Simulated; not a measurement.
Entries from a set of simulations; values are calculated unless marked as measured.

```json
{"subject": "The energy per atom of KV3O8 (P2_1/m)", "lattice_ang": [[5.002, 0.0, -0.0713], [0.0, 8.4881, 0.0], [-1.1947, 0.0, 7.671]], "atoms": [["K", 0.0238, 0.25, 0.9478], ["K", 0.9762, 0.75, 0.0522], ["V", 0.4521, 0.5564, 0.685], ["V", 0.4521, 0.9436, 0.685], ["V", 0.9257, 0.75, 0.5677], ["V", 0.5479, 0.4436, 0.315], ["V", 0.0743, 0.25, 0.4323], ["V", 0.5479, 0.0564, 0.315], ["O", 0.6793, 0.5884, 0.5037], ["O", 0.3207, 0.0884, 0.4963], ["O", 0.9031, 0.25, 0.5876], ["O", 0.1293, 0.6037, 0.7258], ["O", 0.5904, 0.4407, 0.8363], ["O", 0.3207, 0.4116, 0.4963], ["O", 0.0969, 0.75, 0.4124], ["O", 0.4096, 0.5593, 0.1637], ["O", 0.8707, 0.3963, 0.2742], ["O", 0.6, 0.75, 0.7567], ["O", 0.5904, 0.0593, 0.8363], ["O", 0.8707, 0.1037, 0.2742], ["O", 0.1293, 0.8963, 0.7258], ["O", 0.4, 0.25, 0.2433], ["O", 0.4096, 0.9407, 0.1637], ["O", 0.6793, 0.9116, 0.5037]], "method": "plane-wave PAW DFT, PBEsol; relaxation of a reference phase for chemical potentials; PAW set soft_1", "program": "unnamed code", "settings": "cutoff 420 eV, 6×3×4 k-mesh, smearing width 0.01 eV, PAW set soft 1", "cost": "1 run, 4.4 min in all on 4 threads of Arm Neoverse V2, shared host (the runs of this entry)", "results": {"formation_energy_from_k_bcc_v_bcc_and_o_o2_molecule": "-2.374 eV/atom", "volume_per_atom_start_and_end": "13.28 and 13.54 Å³", "cell_vectors_at_the_end_lengths": "5.002, 8.488, 7.763 Å"}}
```

[Logs are printed without paths, hosts, clocks, repeated set-up lines and the standing remarks that a program may print on its own settings, such as how far it seeks lower states.]

[Hosts, paths, dates, database ids (printed as entryN), source tags and the programs' standing remarks are cut or masked in the printed files.]
